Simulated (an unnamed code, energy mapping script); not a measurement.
# Spin model of TiClO from collinear orders

Wanted: the magnetic order of TiClO, its couplings and an estimate of its ordering temperature, by r²SCAN.

Program: the unnamed code. Level of theory: r²SCAN; plane waves, collinear spin, no spin–orbit coupling. Results are calculated unless marked as measured.

Report form: the programs' logs are mostly left out.

The database entry behind the starting cell differs from later determinations by our own check (old inner coordinates), so it need not match the best structure at ambient conditions.

In doubt: warnings of the run leave room for a lower electronic state (steps 3, 4, 6, 8, 9), so energies may not be the lowest and differences between runs may mislead.

## 1. Starting point

The structure is orthorhombic, space group Pmmn (No. 59). Conventional cell: a = 3.380 Å, b = 3.790 Å, c = 8.030 Å, α = 90.00°, β = 90.00°, γ = 90.00°. Nearest to Ti lie 4 O at 1.95 to 2.26 Å and 2 Cl at 2.32 Å. Cl has 2 Ti at 2.32 Å nearest. O has 4 Ti at 1.95 to 2.26 Å nearest. Farther neighbours and most contacts between anions are not listed.

The meta-GGA has less self-interaction than a GGA and tends to give larger moments than a GGA does.

## 2. Parallel start in cell A (6 atoms)

Each cell gets its own parallel run on the same mesh, so that most of the mesh error cancels in the differences.

The input, input.yaml:

```yaml
crystal:
  lattice:
    - [3.38, 0.0, 0.0]
    - [0.0, 3.79, 0.0]
    - [0.0, 0.0, 8.03]
  atoms:
    - { symbol: Ti, position: [0.0, 0.5, 0.122], spin: 1.0 }
    - { symbol: Ti, position: [0.5, 0.0, 0.878], spin: 1.0 }
    - { symbol: Cl, position: [0.5, 0.5, 0.32] }
    - { symbol: Cl, position: [0.0, 0.0, 0.68] }
    - { symbol: O, position: [0.5, 0.5, 0.935] }
    - { symbol: O, position: [0.0, 0.0, 0.065] }
magnetization:
  spin_polarized: true
kpoints:
  mp_grid: { grid: [8, 7, 4] }
hamiltonian:
  xc: r2scan
scf:
  occupations: { method: fermi_dirac, width: 0.05 }
output:
  eigenvalues: true
```

Command:

```bash
dft run input.yaml --threads 4 --pin off --max-ram 14336MiB --backend cpu --events-out ev --progress --plain --runs-dir out
```

Elapsed: 31 s, on 4 threads of Arm Neoverse V2, shared host; peak memory 0.85 GiB.

Spin moment in the sphere by atom:

```csv
atom,spin moment in the sphere (μB)
Ti1,0.680
Ti2,0.680
Cl3,0.011
Cl4,0.011
O5,-0.016
O6,-0.016
```

The run ends ferromagnetic.

## 3. Run 2 (compensated +−; cell A, 6 atoms)

This order reverses 4 of the 4 neighbours at 3.21 Å, 0 of the 2 neighbours at 3.38 Å and 0 of the 2 neighbours at 3.79 Å, counted for an average magnetic atom.

input.yaml, as its differences from that of step 2:

```diff
@@ -7,3 +7,3 @@
     - { symbol: Ti, position: [0.0, 0.5, 0.122], spin: 1.0 }
-    - { symbol: Ti, position: [0.5, 0.0, 0.878], spin: 1.0 }
+    - { symbol: Ti, position: [0.5, 0.0, 0.878], spin: -1.0 }
     - { symbol: Cl, position: [0.5, 0.5, 0.32] }
```

Wall time 44 s (4 threads); peak memory 0.8 GiB.

Spin moment in the sphere by atom:

```csv
atom,spin moment in the sphere (μB)
Ti1,0.669
Ti2,-0.669
Cl3,0.011
Cl4,-0.011
O5,0.044
O6,-0.044
```

The run ends antiferromagnetic, 1.88 meV a magnetic atom above the parallel order of its cell (energies taken at zero occupation width, not the printed F).

## 4. Parallel start in cell B (12 atoms)

A new cell needs its own zero of energy.

The input, input.yaml:

```yaml
crystal:
  lattice:
    - [0.0, 3.79, 0.0]
    - [6.76, 0.0, 0.0]
    - [-3.38, 0.0, -8.03]
  atoms:
    - { symbol: Ti, position: [0.5, 0.939, 0.878], spin: 1.0 }
    - { symbol: Ti, position: [0.5, 0.439, 0.878], spin: 1.0 }
    - { symbol: Ti, position: [0.0, 0.811, 0.122], spin: 1.0 }
    - { symbol: Ti, position: [0.0, 0.311, 0.122], spin: 1.0 }
    - { symbol: Cl, position: [0.5, 0.09, 0.68] }
    - { symbol: Cl, position: [0.5, 0.59, 0.68] }
    - { symbol: Cl, position: [0.0, 0.66, 0.32] }
    - { symbol: Cl, position: [0.0, 0.16, 0.32] }
    - { symbol: O, position: [0.5, 0.7825, 0.065] }
    - { symbol: O, position: [0.5, 0.2825, 0.065] }
    - { symbol: O, position: [0.0, 0.9675, 0.935] }
    - { symbol: O, position: [0.0, 0.4675, 0.935] }
magnetization:
  spin_polarized: true
kpoints:
  mp_grid: { grid: [7, 4, 4] }
hamiltonian:
  xc: r2scan
scf:
  occupations: { method: fermi_dirac, width: 0.05 }
output:
  eigenvalues: true
```

Run time: 63 s. Hardware: 4 threads; peak memory 1.6 GiB; 4 min of CPU time.

The run ends ferromagnetic. For each magnetic atom its energy differs from the parallel run of the first cell by 0.01 meV, an error that one common reference would have brought in.

## 5. Run 4 (compensated +−+−; cell B, 12 atoms)

This order reverses 2 of the 4 neighbours at 3.21 Å, 2 of the 2 neighbours at 3.38 Å and 0 of the 2 neighbours at 3.79 Å, counted for an average magnetic atom.

input.yaml, as its differences from that of step 4:

```diff
@@ -7,5 +7,5 @@
     - { symbol: Ti, position: [0.5, 0.939, 0.878], spin: 1.0 }
-    - { symbol: Ti, position: [0.5, 0.439, 0.878], spin: 1.0 }
+    - { symbol: Ti, position: [0.5, 0.439, 0.878], spin: -1.0 }
     - { symbol: Ti, position: [0.0, 0.811, 0.122], spin: 1.0 }
-    - { symbol: Ti, position: [0.0, 0.311, 0.122], spin: 1.0 }
+    - { symbol: Ti, position: [0.0, 0.311, 0.122], spin: -1.0 }
     - { symbol: Cl, position: [0.5, 0.09, 0.68] }
```

The job ended after 50 s (4 threads; peak memory 1.7 GiB).

The run ends antiferromagnetic, 42.77 meV a magnetic atom below the parallel order of its cell (energies taken at zero occupation width, not the printed F).

## 6. Run 5 (uncompensated +++−; cell B, 12 atoms)

This order reverses 2 of the 4 neighbours at 3.21 Å, 1 of the 2 neighbours at 3.38 Å and 0 of the 2 neighbours at 3.79 Å, counted for an average magnetic atom.

input.yaml, as its differences from that of step 5:

```diff
@@ -7,3 +7,3 @@
     - { symbol: Ti, position: [0.5, 0.939, 0.878], spin: 1.0 }
-    - { symbol: Ti, position: [0.5, 0.439, 0.878], spin: -1.0 }
+    - { symbol: Ti, position: [0.5, 0.439, 0.878], spin: 1.0 }
     - { symbol: Ti, position: [0.0, 0.811, 0.122], spin: 1.0 }
```

Wall time 84 s (4 threads); peak memory 1.4 GiB; 5.5 min of CPU time.

The run ends ferrimagnetic, 21.03 meV a magnetic atom below the parallel order of its cell (energies taken at zero occupation width, not the printed F).

## 7. Order 6: parallel, cell C of 12 atoms

The parallel order again, as the reference for this cell.

This run holds the same structure in another cell (a 3.790 → 3.380 Å, b 6.760 → 7.580 Å, c 8.712 → 8.879 Å, α 112.8 → 115.3°).

The input, input.yaml:

```yaml
crystal:
  lattice:
    - [-3.38, 0.0, 0.0]
    - [0.0, -7.58, 0.0]
    - [0.0, 3.79, 8.03]
  atoms:
    - { symbol: Ti, position: [0.0, 0.311, 0.122], spin: 1.0 }
    - { symbol: Ti, position: [0.0, 0.811, 0.122], spin: 1.0 }
    - { symbol: Ti, position: [0.5, 0.939, 0.878], spin: 1.0 }
    - { symbol: Ti, position: [0.5, 0.439, 0.878], spin: 1.0 }
    - { symbol: Cl, position: [0.5, 0.41, 0.32] }
    - { symbol: Cl, position: [0.5, 0.91, 0.32] }
    - { symbol: Cl, position: [0.0, 0.84, 0.68] }
    - { symbol: Cl, position: [0.0, 0.34, 0.68] }
    - { symbol: O, position: [0.5, 0.7175, 0.935] }
    - { symbol: O, position: [0.5, 0.2175, 0.935] }
    - { symbol: O, position: [0.0, 0.5325, 0.065] }
    - { symbol: O, position: [0.0, 0.0325, 0.065] }
magnetization:
  spin_polarized: true
kpoints:
  mp_grid: { grid: [8, 4, 4] }
hamiltonian:
  xc: r2scan
scf:
  occupations: { method: fermi_dirac, width: 0.05 }
output:
  eigenvalues: true
```

Run time: 72 s. Hardware: 4 threads; peak memory 1.7 GiB.

The run ends ferromagnetic. For each magnetic atom its energy differs from the parallel run of the first cell by 0.15 meV, an error that one common reference would have brought in.

## 8. Compensated +−+− start in cell C (12 atoms)

This order reverses 2 of the 4 neighbours at 3.21 Å, 0 of the 2 neighbours at 3.38 Å and 2 of the 2 neighbours at 3.79 Å, counted for an average magnetic atom.

input.yaml, as its differences from that of step 7:

```diff
@@ -7,5 +7,5 @@
     - { symbol: Ti, position: [0.0, 0.311, 0.122], spin: 1.0 }
-    - { symbol: Ti, position: [0.0, 0.811, 0.122], spin: 1.0 }
+    - { symbol: Ti, position: [0.0, 0.811, 0.122], spin: -1.0 }
     - { symbol: Ti, position: [0.5, 0.939, 0.878], spin: 1.0 }
-    - { symbol: Ti, position: [0.5, 0.439, 0.878], spin: 1.0 }
+    - { symbol: Ti, position: [0.5, 0.439, 0.878], spin: -1.0 }
     - { symbol: Cl, position: [0.5, 0.41, 0.32] }
```

Elapsed: 59 s, on 4 threads; peak memory 1.9 GiB; 3.9 min of CPU time.

The run ends antiferromagnetic, 2.07 meV a magnetic atom above the parallel order of its cell (energies taken at zero occupation width, not the printed F).

## 9. Order 8: uncompensated +++−, cell C of 12 atoms

This order reverses 2 of the 4 neighbours at 3.21 Å, 0 of the 2 neighbours at 3.38 Å and 1 of the 2 neighbours at 3.79 Å, counted for an average magnetic atom.

input.yaml, as its differences from that of step 8:

```diff
@@ -7,3 +7,3 @@
     - { symbol: Ti, position: [0.0, 0.311, 0.122], spin: 1.0 }
-    - { symbol: Ti, position: [0.0, 0.811, 0.122], spin: -1.0 }
+    - { symbol: Ti, position: [0.0, 0.811, 0.122], spin: 1.0 }
     - { symbol: Ti, position: [0.5, 0.939, 0.878], spin: 1.0 }
```

Run time: 96 s. Hardware: 4 threads; peak memory 1.5 GiB.

The run ends ferrimagnetic, 1.66 meV a magnetic atom above the parallel order of its cell (energies taken at zero occupation width, not the printed F).

## 10. Mapping onto a Heisenberg model

Each energy difference is a sum of couplings weighted by the pairs that the order reverses. A few near shells are fitted to the differences by least squares. Energies are those extrapolated to zero occupation width, not the free energies F.

The orders side by side; each is measured from the parallel order in the same cell and on the same mesh:

| order | atoms | energy (meV a magnetic atom) | moments (μB) | moments kept as typed | opposed neighbours at 3.21, 3.38, 3.79 Å |
| --- | --- | --- | --- | --- | --- |
| parallel in cell A | 6 | 0.00 | 0.68 | yes | 0, 0, 0 |
| compensated +− in cell A | 6 | 1.88 | 0.67 | yes | 4, 0, 0 |
| parallel in cell B | 12 | 0.00 | 0.68 | yes | 0, 0, 0 |
| compensated +−+− in cell B | 12 | -42.77 | 0.63 | yes | 2, 2, 0 |
| uncompensated +++− in cell B | 12 | -21.03 | 0.62 to 0.67 | yes | 2, 1, 0 |
| parallel in cell C | 12 | 0.00 | 0.68 | yes | 0, 0, 0 |
| compensated +−+− in cell C | 12 | 2.07 | 0.67 | yes | 2, 0, 2 |
| uncompensated +++− in cell C | 12 | 1.66 | 0.66 to 0.68 | yes | 2, 0, 1 |

Fitted to E = −Σ J e·e over ordered pairs of unit vectors (J > 0 favours parallel moments):

```
 pair  distance (Å)  neighbours  J (meV)
Ti–Ti          3.21           4    0.236
Ti–Ti          3.38           2    -10.9
Ti–Ti          3.79           2    0.297
```

These orders cannot tell some unfitted shells from fitted ones: the value at 3.21 Å holds J(3.21) + J(5.76) + J(6.25), the value at 3.38 Å holds J(3.38) + 2 J(5.08) and the value at 3.79 Å holds J(3.79) + 2 J(5.08); other unfitted shells add to the values wholly or in part. No temperature is drawn.

Limits of this fit: some orders are gapless and others have a gap; open shells started apart.

## 11. Beside the first set of runs

The first set of orders, under PBE+U (3 eV), took 11 min of CPU time summed over its finished orders (seed run apart), these 32 min.

```
        quantity  this set  first set
J at 3.21 Å, meV     0.236    -0.0606
J at 3.38 Å, meV     -10.9      -5.67
J at 3.79 Å, meV     0.297     0.0835
```

The coupling that led in the first set goes from -5.67 to -10.9 meV.

## 12. What came out

```yaml
lowest_order_tried: compensated +−+− in cell B
largest_fitted_value_a_combination_of_shells_ti_ti_at_3p38_a: -10.9 meV
```

In words: Of the orders tried, TiClO prefers the order “compensated +−+− in cell B” under r²SCAN, with 2 of 4 neighbours at 3.21 Å, 2 of 2 neighbours at 3.38 Å and 0 of 2 neighbours at 3.79 Å opposed. How the layers stack magnetically is not fixed by these couplings. The coupling at 3.38 Å is 1.9 times that of the first set, at 3.1 times the CPU time. The largest fitted value is -11 meV, at 3.38 Å. It is a combination of shells that these orders cannot split, so neither its size nor its sign can be laid on that pair alone. The orders also reverse pairs at 5.08, 5.76 and 6.25 Å, which are not fitted, so the fitted values hold their part too. The 5 differences hold only 3 independent equations for a pair model, so the fit of 3 couplings has none to spare and its small miss tests the pair form alone. In the fitted orders moments change by up to 8.8 % against the parallel run of the same cell, so the mapping is rough. With a near shell that the orders cannot separate, no temperature is given. The fit is in doubt: some orders are gapless and others have a gap and open shells started apart. The couplings are then rough, the small ones most of all.

[Logs and program files are shortened in this print: banners, set-up blocks, solver, clock and traceback lines can be left out without a mark of their own.]

[Logs are printed without paths, hosts, clocks, repeated set-up lines and the standing remarks that a program may print on its own settings, such as how far it seeks lower states.]

[Hosts, paths, dates, database ids (printed as entryN), source tags and the programs' standing remarks are cut or masked in the printed files.]

[Where a cell is said to come from a database of computed structures, the database is the Materials Project.]
